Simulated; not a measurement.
## AlN (F-43m): N_Al, q = −2

One charge state (−2) of a antisite in AlN (F-43m), run in a cell of 54 host atoms with 1 Al taken out and 1 N put in.

Main program and level: unnamed code; plane-wave PAW DFT, r2SCAN; relaxation and single points of a defect supercell at fixed charge in a uniform background.

### 1. The starting structure

The cell holds 54 atoms: 26 Al and 28 N. Cell: a = 9.270 Å, b = 9.270 Å, c = 9.270 Å, α = 60.0°, β = 60.0°, γ = 60.0°. It derives from AlN (space group F-43m). Nearest the centre at fractional (0.333, 0.667, 0.667): N35 at 0.00 Å, N30 at 1.89 Å, N34 at 1.89 Å, N18 at 1.89 Å, N36 at 1.89 Å, Al25 at 3.09 Å, Al17 at 3.09 Å, Al5 at 3.09 Å. The cell carries charge −2.

Structure file:

```xyz
54
Lattice="0.0000 6.5546 6.5546 6.5546 0.0000 6.5546 6.5546 6.5546 0.0000" Properties=species:S:1:pos:R:3 pbc="T T T"
Al    0.0000    0.0000    0.0000
N     1.0924    1.0924    1.0924
Al    2.1849    2.1849    0.0000
N     3.2773    3.2773    1.0924
Al    4.3698    4.3698    0.0000
N     5.4622    5.4622    1.0924
Al    2.1849    0.0000    2.1849
N     3.2773    1.0924    3.2773
Al    4.3698    2.1849    2.1849
N     5.4622    3.2773    3.2773
Al    6.5546    4.3698    2.1849
N     7.6471    5.4622    3.2773
Al    4.3698    0.0000    4.3698
N     5.4622    1.0924    5.4622
Al    6.5546    2.1849    4.3698
N     7.6471    3.2773    5.4622
Al    8.7395    4.3698    4.3698
N     9.8320    5.4622    5.4622
Al    0.0000    2.1849    2.1849
N     1.0924    3.2773    3.2773
Al    2.1849    4.3698    2.1849
N     3.2773    5.4622    3.2773
Al    4.3698    6.5546    2.1849
N     5.4622    7.6471    3.2773
Al    2.1849    2.1849    4.3698
N     3.2773    3.2773    5.4622
Al    4.3698    4.3698    4.3698
N     5.4622    5.4622    5.4622
Al    6.5546    6.5546    4.3698
N     7.6471    7.6471    5.4622
Al    4.3698    2.1849    6.5546
N     5.4622    3.2773    7.6471
Al    6.5546    4.3698    6.5546
N     7.6471    5.4622    7.6471
N     8.7395    6.5546    6.5546
N     9.8320    7.6471    7.6471
Al    0.0000    4.3698    4.3698
N     1.0924    5.4622    5.4622
Al    2.1849    6.5546    4.3698
N     3.2773    7.6471    5.4622
Al    4.3698    8.7395    4.3698
N     5.4622    9.8320    5.4622
Al    2.1849    4.3698    6.5546
N     3.2773    5.4622    7.6471
Al    4.3698    6.5546    6.5546
N     5.4622    7.6471    7.6471
Al    6.5546    8.7395    6.5546
N     7.6471    9.8320    7.6471
Al    4.3698    4.3698    8.7395
N     5.4622    5.4622    9.8320
Al    6.5546    6.5546    8.7395
N     7.6471    7.6471    9.8320
Al    8.7395    8.7395    8.7395
N     9.8320    9.8320    9.8320
```

Screening for the image-charge correction: ε∞ = 4.64, ε0 = 8.52, computed on the host (DFPT, PBEsol, on the r2SCAN cell), and a cell off the functional's own equilibrium shifts the ionic part.

The cell's shortest repeat is 9.3 Å.

### 2. Relaxation, r2SCAN

Random displacements of about 0.05 Å break the site symmetry at the start, so that the relaxation can reach a distorted minimum if there is one. Forces are taken at one point at (¼, ¼, ¼). The cell holds 2 electrons more than the neutral one, with a uniform background that keeps it neutral on the whole.

File qm2.relax/input.yaml:

```yaml
crystal:
  lattice:
    - [0.0, 2.18487925, 2.18487925]
    - [2.18487925, 0.0, 2.18487925]
    - [2.18487925, 2.18487925, 0.0]
  atoms:
    - { symbol: Al, position: [0.0, 0.0, 0.0] }
    - { symbol: "N", position: [0.25, 0.25, 0.25] }
  supercell: [3, 3, 3]
  defects: [{ substitution: { at: 34, symbol: "N" } }]
total_charge: -2
basis:
  ecutwfc: 500
  xc_grid: 2
hamiltonian:
  xc: r2scan
kpoints:
  mp_grid: { grid: [1, 1, 1], shift: [0.25, 0.25, 0.25] }
scf:
  occupations: { method: fixed }
  max_iter: 80
output:
  forces: true
  charged_corrections: { epsilon: 4.64, static_epsilon: 8.52 }
relax:
  f_tol: 0.02
  max_steps: 80
  random_displacement: { amplitude: 0.05, seed: 2581 }
checkpoint:
  write: "../qm2.relax.run"
  compress: false
  write_wavefunctions: true
  write_every: 100000
```

Started as:

```
> dft run input.yaml --threads 4 --pin off --max-ram 7536MiB --backend cpu --events-out ev --progress --plain --runs-dir out
```

Numbers of over 12 decimals in the logs are rounded to 6 here.

The program printed:

```text
[... repeated set-up lines and file paths are left out, and long positions are rounded to six places ...]
Engine: dft, aarch64-unknown-linux-gnu
Pseudopotentials: kind: paw
Pseudopotential: Al, paw, valence charge 3, recommended cutoff 500 eV (meta_gga), Al.paw
Pseudopotential: N, paw, valence charge 5, recommended cutoff 500 eV (meta_gga), N.paw
Functional definition: r2SCAN
  parameter k0 = 0.174
  parameter k1 = 0.065
  parameter a1 = 4.9479
  exchange = r2scan_x(k0 = k0, k1 = k1, a1 = a1)
  correlation = r2scan_c
Crystal: 54 atoms, lattice volume = 563.217 Å³
Basis set: ecut = 500 eV, 14331 PW (Γ), exchange–correlation on 144×144×144 points (8 copies of the dense FFT grid, shifted against one another)
Bands: 164, of which v1, the nominal top of the filled ones, is band 110 counted from 1 (109 counted from 0)
Symmetry: 1 space group operations
k-points: 1
Non-local potential: Al, projectors of the file, l = 0: 2, l = 1: 2, l = 2: 1
Non-local potential: N, projectors of the file, l = 0: 2, l = 1: 2, l = 2: 1
PAW form: soft (Blöchl's): semilocal exchange-correlation on the pseudo side does not see the compensation charge
PAW frozen core: Al, regenerated for the run's functional (the file was generated under x = pbe(κ = 0.804, μ = 0.219515), c = pbe(β = 0.066725))
PAW frozen core: N, regenerated for the run's functional (the file was generated under x = pbe(κ = 0.804, μ = 0.219515), c = pbe(β = 0.066725))
PAW one-centre angular grid: Al, 302 points (default); XC on 160 Gauss nodes
PAW one-centre angular grid: N, 302 points (default); XC on 160 Gauss nodes
Initial density: superposition of atomic densities (neutral atoms scaled as one to the charged cell's electrons: chi_scale 0, normalization atom), corrected by the library's trained network
Initial wavefunctions: pseudopotential atomic-orbital guess
Functional: x = r2scan, c = r2scan; τ floored in thin density (d = 2e-4 eV/Å³)
SCF iter   1: F=—  HF=-24875.669779 eV  |F-HF|=—  |Δ(HF+E_count)|=         —  Δρ=3.20e-2  dr2=9.54e0  dr2_τ=4.12e0  ethr=1.77e-3  ⟨swp⟩=5.0  Hψ=565  notcnv=0  defer=52
preconditioner: auto → Resta (q_TF=auto, 2.333 Å⁻¹)  ε∞=3.7  [insulator: Δε(μ)=0.159 eV  Ē_g=13.997 eV  n_scr=112 (ndim 8)  ℏωp=23.2 eV  f_vac=0.000  ε∞_Penn≈3.7]
SCF iter   2: F=—  HF=-24877.136688 eV  |F-HF|=—  |Δ(HF+E_count)|=    1.47e0  Δρ=3.04e-2  dr2=6.85e0  dr2_τ=9.30e-1  ethr=1.77e-3  ⟨swp⟩=3.0  Hψ=267  notcnv=0  defer=51
SCF iter   3: F=—  HF=-24876.422121 eV  |F-HF|=—  |Δ(HF+E_count)|=   7.15e-1  Δρ=1.06e-2  dr2=8.66e-1  dr2_τ=3.30e-2  ethr=1.77e-3  ⟨swp⟩=2.0  Hψ=257  notcnv=0  defer=52
SCF iter   4: F=—  HF=-24876.367491 eV  |F-HF|=—  |Δ(HF+E_count)|=   5.46e-2  Δρ=1.62e-2  dr2=9.87e-1  dr2_τ=6.67e-2  ethr=3.94e-4  ⟨swp⟩=3.0  Hψ=205  notcnv=0  defer=52
SCF iter   5: F=—  HF=-24876.322976 eV  |F-HF|=—  |Δ(HF+E_count)|=   4.45e-2  Δρ=5.33e-3  dr2=2.09e-1  dr2_τ=1.62e-2  ethr=3.94e-4  ⟨swp⟩=2.0  Hψ=174  notcnv=0  defer=52
SCF iter   6: F=—  HF=-24876.307713 eV  |F-HF|=—  |Δ(HF+E_count)|=   1.53e-2  Δρ=2.26e-3  dr2=1.47e-2  dr2_τ=1.36e-3  ethr=9.50e-5  ⟨swp⟩=2.0  Hψ=204  notcnv=0  defer=52
SCF iter   7: F=—  HF=-24876.308293 eV  |F-HF|=—  |Δ(HF+E_count)|=   5.81e-4  Δρ=1.13e-3  dr2=6.17e-3  dr2_τ=2.81e-4  ethr=6.70e-6  ⟨swp⟩=2.0  Hψ=123  notcnv=0  defer=52
SCF iter   8: F=—  HF=-24876.308295 eV  |F-HF|=—  |Δ(HF+E_count)|=   1.98e-6  Δρ=1.35e-3  dr2=6.50e-3  dr2_τ=2.98e-4  ethr=2.80e-6  ⟨swp⟩=2.0  Hψ=166  notcnv=0  defer=51
SCF iter   9: F=—  HF=-24876.308138 eV  |F-HF|=—  |Δ(HF+E_count)|=   1.58e-4  Δρ=2.08e-4  dr2=1.30e-4  dr2_τ=3.26e-5  ethr=2.80e-6  ⟨swp⟩=1.0  Hψ=119  notcnv=0  defer=51
SCF iter  10: F=—  HF=-24876.308169 eV  |F-HF|=—  |Δ(HF+E_count)|=   3.12e-5  Δρ=9.31e-5  dr2=4.61e-5  dr2_τ=2.31e-6  ethr=5.90e-8  ⟨swp⟩=2.0  Hψ=202  notcnv=0  defer=52
SCF iter  11: F=—  HF=-24876.308174 eV  |F-HF|=—  |Δ(HF+E_count)|=   5.13e-6  Δρ=4.88e-5  dr2=1.00e-5  dr2_τ=2.50e-7  ethr=2.09e-8  ⟨swp⟩=2.0  Hψ=121  notcnv=0  defer=52
SCF iter  12: F=-24876.308173 eV  HF=-24876.308175 eV  |F-HF|=1.91e-6  |Δ(HF+E_count)|=   8.84e-7  Δρ=2.91e-5  dr2=3.64e-6  dr2_τ=1.52e-7  ethr=4.55e-9  ⟨swp⟩=3.0  Hψ=364  notcnv=0
SCF 1 converged in 12 iterations: F = -24876.308173 eV  dr2 = 3.64e-6
  greatest PAW one-centre occupation: 0.896 electrons in one spin orbital (limit 2), on the N atom at site 34 (counted from 0), in its partial waves of l = 0
relax step   1: F+E_penalty+E_count = -24876.30817288 eV  Δ(F+E_penalty+E_count) = +0.000e0 eV  max|allowed force component| = 3.071e0 eV/Å  Δτ_max = 0.0000 Å  (12 SCF iters, dr2 threshold 1.00e-5 eV, accepted)
[... the SCF cycles and remarks between the steps are left out from here to the last step ...]
relax step   2: F+E_penalty+E_count = -24878.70106457 eV  Δ(F+E_penalty+E_count) = -2.393e0 eV  max|allowed force component| = 4.105e0 eV/Å  Δτ_max = 0.1992 Å  (7 SCF iters, dr2 threshold 1.00e-4 eV, accepted)
relax step   3: F+E_penalty+E_count = -24880.22090432 eV  Δ(F+E_penalty+E_count) = -1.520e0 eV  max|allowed force component| = 2.615e0 eV/Å  Δτ_max = 0.1949 Å  (7 SCF iters, dr2 threshold 1.00e-4 eV, accepted)
relax step   4: F+E_penalty+E_count = -24880.99745711 eV  Δ(F+E_penalty+E_count) = -7.766e-1 eV  max|allowed force component| = 1.292e0 eV/Å  Δτ_max = 0.1950 Å  (6 SCF iters, dr2 threshold 1.00e-4 eV, accepted)
relax step   5: F+E_penalty+E_count = -24881.31451986 eV  Δ(F+E_penalty+E_count) = -3.171e-1 eV  max|allowed force component| = 4.784e-1 eV/Å  Δτ_max = 0.1195 Å  (6 SCF iters, dr2 threshold 1.00e-4 eV, accepted)
relax step   6: F+E_penalty+E_count = -24881.43204809 eV  Δ(F+E_penalty+E_count) = -1.175e-1 eV  max|allowed force component| = 6.841e-1 eV/Å  Δτ_max = 0.2000 Å  (7 SCF iters, dr2 threshold 3.14e-5 eV, accepted)
relax step   7: F+E_penalty+E_count = -24881.49683379 eV  Δ(F+E_penalty+E_count) = -6.479e-2 eV  max|allowed force component| = 2.513e-1 eV/Å  Δτ_max = 0.0712 Å  (6 SCF iters, dr2 threshold 6.42e-5 eV, accepted)
relax step   8: F+E_penalty+E_count = -24881.51958293 eV  Δ(F+E_penalty+E_count) = -2.275e-2 eV  max|allowed force component| = 2.314e-1 eV/Å  Δτ_max = 0.0265 Å  (6 SCF iters, dr2 threshold 8.52e-6 eV, accepted)
relax step   9: F+E_penalty+E_count = -24881.56892752 eV  Δ(F+E_penalty+E_count) = -4.934e-2 eV  max|allowed force component| = 4.662e-1 eV/Å  Δτ_max = 0.0896 Å  (7 SCF iters, dr2 threshold 7.22e-6 eV, accepted)
relax step  10: F+E_penalty+E_count = -24881.56639397 eV  Δ(F+E_penalty+E_count) = +2.534e-3 eV  max|allowed force component| = 4.819e-1 eV/Å  Δτ_max = 0.1014 Å  (6 SCF iters, dr2 threshold 1.00e-4 eV, rejected (line search))
relax step  11: F+E_penalty+E_count = -24881.60177559 eV  Δ(F+E_penalty+E_count) = -3.285e-2 eV  max|allowed force component| = 2.349e-1 eV/Å  Δτ_max = 0.0494 Å  (9 SCF iters, accepted)
relax step  12: F+E_penalty+E_count = -24881.62411683 eV  Δ(F+E_penalty+E_count) = -2.234e-2 eV  max|allowed force component| = 2.420e-1 eV/Å  Δτ_max = 0.1000 Å  (6 SCF iters, dr2 threshold 1.40e-5 eV, accepted)
relax step  13: F+E_penalty+E_count = -24881.63271556 eV  Δ(F+E_penalty+E_count) = -8.599e-3 eV  max|allowed force component| = 1.739e-1 eV/Å  Δτ_max = 0.0516 Å  (6 SCF iters, dr2 threshold 1.49e-5 eV, accepted)
relax step  14: F+E_penalty+E_count = -24881.64570070 eV  Δ(F+E_penalty+E_count) = -1.299e-2 eV  max|allowed force component| = 1.697e-1 eV/Å  Δτ_max = 0.0465 Å  (6 SCF iters, dr2 threshold 1.56e-5 eV, accepted)
relax step  15: F+E_penalty+E_count = -24881.65821185 eV  Δ(F+E_penalty+E_count) = -1.251e-2 eV  max|allowed force component| = 4.100e-2 eV/Å  Δτ_max = 0.0715 Å  (7 SCF iters, dr2 threshold 1.49e-5 eV, accepted)
relax step  16: F+E_penalty+E_count = -24881.65871539 eV  Δ(F+E_penalty+E_count) = -5.035e-4 eV  max|allowed force component| = 4.692e-2 eV/Å  Δτ_max = 0.0141 Å  (7 SCF iters, accepted)
relax step  17: F+E_penalty+E_count = -24881.65874093 eV  Δ(F+E_penalty+E_count) = -2.554e-5 eV  max|allowed force component| = 4.078e-2 eV/Å  Δτ_max = 0.0025 Å  (5 SCF iters, accepted)
relax step  18: F+E_penalty+E_count = -24881.65876360 eV  Δ(F+E_penalty+E_count) = -2.267e-5 eV  max|allowed force component| = 5.297e-2 eV/Å  Δτ_max = 0.0155 Å  (6 SCF iters, dr2 threshold 1.26e-6 eV, accepted)
relax step  19: F+E_penalty+E_count = -24881.65924044 eV  Δ(F+E_penalty+E_count) = -4.768e-4 eV  max|allowed force component| = 4.680e-3 eV/Å  Δτ_max = 0.0080 Å  (5 SCF iters, dr2 threshold 2.12e-6 eV, accepted)
iter 1 solved again at ethr=3.55e-10 eV; its pass at ethr=3.10e-3 eV (dr2=7.82e-7 eV) is discarded
SCF iter   1: F=—  HF=-24881.659241 eV  |F-HF|=—  |Δ(HF+E_count)|=         —  Δρ=1.26e-5  dr2=7.82e-7  dr2_τ=5.45e-8  ethr=3.55e-10  ⟨swp⟩=1.0  Hψ=386  notcnv=0  defer=49
SCF iter   2: F=—  HF=-24881.659241 eV  |F-HF|=—  |Δ(HF+E_count)|=   1.02e-7  Δρ=7.80e-6  dr2=2.48e-7  dr2_τ=2.26e-8  ethr=3.55e-10  ⟨swp⟩=2.0  Hψ=201  notcnv=0  defer=49
SCF iter   3: F=-24881.659241 eV  HF=-24881.659241 eV  |F-HF|=3.41e-9  |Δ(HF+E_count)|=   7.26e-8  Δρ=4.05e-6  dr2=9.03e-8  dr2_τ=7.82e-9  ethr=4.55e-11  ⟨swp⟩=4.0  Hψ=471  notcnv=0
SCF 20 converged in 3 iterations: F = -24881.659241 eV  dr2 = 9.03e-8
relax step  20: F+E_penalty+E_count = -24881.65924070 eV  Δ(F+E_penalty+E_count) = -2.686e-7 eV  max|allowed force component| = 4.546e-3 eV/Å  Δτ_max = 0.0000 Å  (3 SCF iters, accepted)
NSCF: frozen V_eff on 1 k-points
the band table was solved once a step of the walk had ended and its energy, with any forces and stress, was formed, with the checks that follow a solve (921 applications of the Hamiltonian). They found nothing against the state; [...]
iter 1 solved again at ethr=4.11e-11 eV; its pass at ethr=3.10e-3 eV (dr2=9.03e-8 eV) is discarded
SCF iter   1: F=—  HF=-24881.659241 eV  |F-HF|=—  |Δ(HF+E_count)|=         —  Δρ=4.05e-6  dr2=9.03e-8  dr2_τ=7.81e-9  ethr=4.11e-11  ⟨swp⟩=1.0  Hψ=457  notcnv=0
SCF iter   2: F=-24881.659241 eV  HF=-24881.659241 eV  |F-HF|=5.91e-9  |Δ(HF+E_count)|=   1.69e-8  Δρ=2.77e-6  dr2=3.41e-8  dr2_τ=3.27e-9  ethr=4.10e-11  ⟨swp⟩=4.0  Hψ=390  notcnv=0
SCF 21 converged in 2 iterations: F = -24881.659241 eV  dr2 = 3.41e-8
NSCF: frozen V_eff on 1 k-points
the band table was solved once a step of the walk had ended and its energy, with any forces and stress, was formed, with the checks that follow a solve (658 applications of the Hamiltonian). They found nothing against the state; [...]
SCF converged after 2 iterations
Free energy (F): -24881.659241 eV
Harris-Foulkes:  -24881.659241 eV  (|F-HF|=5.91e-9)
Internal energy: -24881.659241 eV  (E = F + TS)
E sigma→0 (E₀):  -24881.659241 eV
Fermi energy:    8.967049 eV
--- Per-component energies (eV) ---
  E_band       = 287.944973
  E_kinetic    = 4470.537579
  E_local      = -6327.366890  (includes V_loc(G=0)·N_el)
  E_nonlocal   = 1509.380488
  E_hartree    = 2201.498512
  E_xc         = -2706.810419
  E_vxc        = -3292.323532  (∫ρ·V_xc dr)
  E_paw        = -15924.352577  (= ΣΔE_a)
  E_vpaw       = -653.251089  (= ΣTr[D̂ρ^β])
  E_aug_tail   = 0.000468  (compensation charges beyond the density's cutoff)
  E_vtau       = 177.970894  (kinetic-family band-sum trace: ∫τ·v_τ [+ j·A + Jᵃ·Aᵃ] dr)
  E_ewald      = -8102.155785
  E_core_change = -2.390618  (= ΣΔE_core)
  E_smearing   = -0.000000  (= −TS)
  E_closure    = -0.000000  (closes the sum)
  E_deformation_potential = -33.900717  (in the stress; not in F)
  Σ components = -24881.659241   (vs F -24881.659241, Δ=0.00e0)
--- Forces (eV/Å), atoms counted from 1 ---
  atom   1  Al     0.00072062    -0.00059497    -0.00033629
  atom   2  N     -0.00046069    -0.00118022     0.00173268
  [... 14 atoms left out ...]
  atom  17  Al    -0.00205752    -0.00459817     0.00132165
  atom  18  N     -0.00223785     0.00248470    -0.00217090
  [... 10 atoms left out ...]
  atom  29  Al    -0.00403639    -0.00144995    -0.00274325
  atom  30  N      0.00057187     0.00019433    -0.00010914
  [... 2 atoms left out ...]
  atom  33  Al    -0.00158779    -0.00290129    -0.00024622
  atom  34  N     -0.00105146     0.00127980     0.00561155
  atom  35  N     -0.00452666    -0.00116100     0.00116746
  atom  36  N     -0.00241899     0.00132354    -0.00219705
  [... 14 atoms left out ...]
  atom  51  Al    -0.00003076    -0.00078586     0.00035406
  [... 1 atom left out ...]
  atom  53  Al    -0.00221293    -0.00224260     0.00111097
  [... 1 atom left out ...]
  max |Σ_I F_I| component: 6.48e-2 eV/Å
--- Charged-cell corrections in eV (Makov–Payne, q = -2.000 e, ε = 8.520) ---
  F (periodic)     = -24881.659241  (uncorrected; the corrections below are reported, never added to it)
  E_corr1          = +1.182197  (monopole, q²α_M/2εL)
  F Makov-Payne    = -24880.477044  (F + E_corr1; no measured alignment; for a localised charge, not one spread in a band: unchecked)
  no potential alignment in this run, which stands beside a crystal: run the host's input off dft write-host-input, and read the two finished runs by dft place-levels (neither reads a slab, a wire or a sheet, whose cell leaves a vacuum)
--- Band table (eV) ---
  k-point 0: bands = ["-10.6478", "-9.0801", "-8.3872", "-8.0465", [... 156 left out ...] "17.9532", "17.9916", "18.1750", "18.3746"]
--- Relaxed structure (20 steps of the walk, 19 accepted, 0 SCFs on fresh bases) ---
  F+E_penalty+E_count = -24881.65924070 eV   max|allowed force component| = 4.546e-3 eV/Å
  atoms:
    - { symbol: Al, position: [9.784407721890645e-5, -1.1963642759270092e-5, -0.000878] }
    - { symbol: N, position: [0.083742, 0.084746, 0.081549] }
    [... 14 atoms left out ...]
    - { symbol: Al, position: [0.001342, 0.669891, 0.666000] }
    - { symbol: N, position: [0.050438, 0.767882, 0.757222] }
    [... 10 atoms left out ...]
    - { symbol: Al, position: [0.337157, 0.334093, 0.665971] }
    - { symbol: N, position: [0.435129, 0.383149, 0.757221] }
    [... 2 atoms left out ...]
    - { symbol: Al, position: [0.336273, 0.668995, 0.333058] }
    - { symbol: N, position: [0.426277, 0.759031, 0.388464] }
    - { symbol: N, position: [0.318733, 0.651524, 0.769796] }
    - { symbol: N, position: [0.415582, 0.748375, 0.756529] }
    [... 14 atoms left out ...]
    - { symbol: Al, position: [0.661420, 0.669405, 0.330482] }
    [... 1 atom left out ...]
    - { symbol: Al, position: [0.666183, 0.665343, 0.663015] }
    [... 1 atom left out ...]
```

Wall time 2.5 min (4 threads of Arm Neoverse V1, shared host); peak memory 1.2 GiB; 9.5 min of CPU time.

Relaxation path:

```tsv
step	energy less that of the first step (eV)	largest force component (eV/Å)
1	0.0000	3.0712
2	-2.3929	4.1049
3	-3.9127	2.6155
4	-4.6893	1.2919
5	-5.0063	0.4784
6	-5.1239	0.6841
7	-5.1887	0.2513
8	-5.2114	0.2314
9	-5.2608	0.4662
10	-5.2582	0.4819
11	-5.2936	0.2349
12	-5.3159	0.2420
13	-5.3245	0.1739
14	-5.3375	0.1697
15	-5.3500	0.0410
16	-5.3505	0.0469
17	-5.3506	0.0408
18	-5.3506	0.0530
19	-5.3511	0.0047
20	-5.3511	0.0045
```

Relaxation step 10 was tried and not accepted.

The atoms that moved most (Å, from the sites as typed, ahead of the random displacement, the mean shift of all atoms taken out):

```tsv
atom	dx	dy	dz	length
N35	0.578	0.577	-0.195	0.840
N18	0.166	-0.171	-0.098	0.258
N30	-0.171	0.166	-0.098	0.258
N34	-0.124	-0.125	0.122	0.214
Al31	-0.034	-0.034	-0.083	0.096
Al25	-0.002	-0.036	0.062	0.071
Al13	-0.036	-0.002	0.062	0.071
N32	-0.037	-0.037	-0.035	0.063
```

The largest force component ends at 0.0045 eV/Å, within the tolerance of 0.02 eV/Å. The energy fell by 5.35 eV, counted from the randomly displaced start.

Neighbours of N35 at the end:

```tsv
atom	distance (Å)
N36	1.487
N18	2.201
N30	2.202
Al31	2.227
Al13	2.554
Al25	2.554
N34	2.903
Al53	2.910
Al23	2.910
N14	2.941
N26	2.942
```

Among the atoms that came to bonding distance: N36–N35 1.49 Å (from 1.89).

(Part 1 of 2 ends here.)

[Logs are printed without paths, hosts, clocks, repeated set-up lines and the standing remarks that a program may print on its own settings, such as how far it seeks lower states.]

[Hosts, paths, dates, database ids (printed as entryN), source tags and the programs' standing remarks are cut or masked in the printed files.]

[A defect's name tells the site on which it was built; relaxed atoms can leave that site.]

[For some hosts the program warned that the k-mesh of the response run may be too coarse for force constants and the static dielectric constant; such warnings are not shown here.]
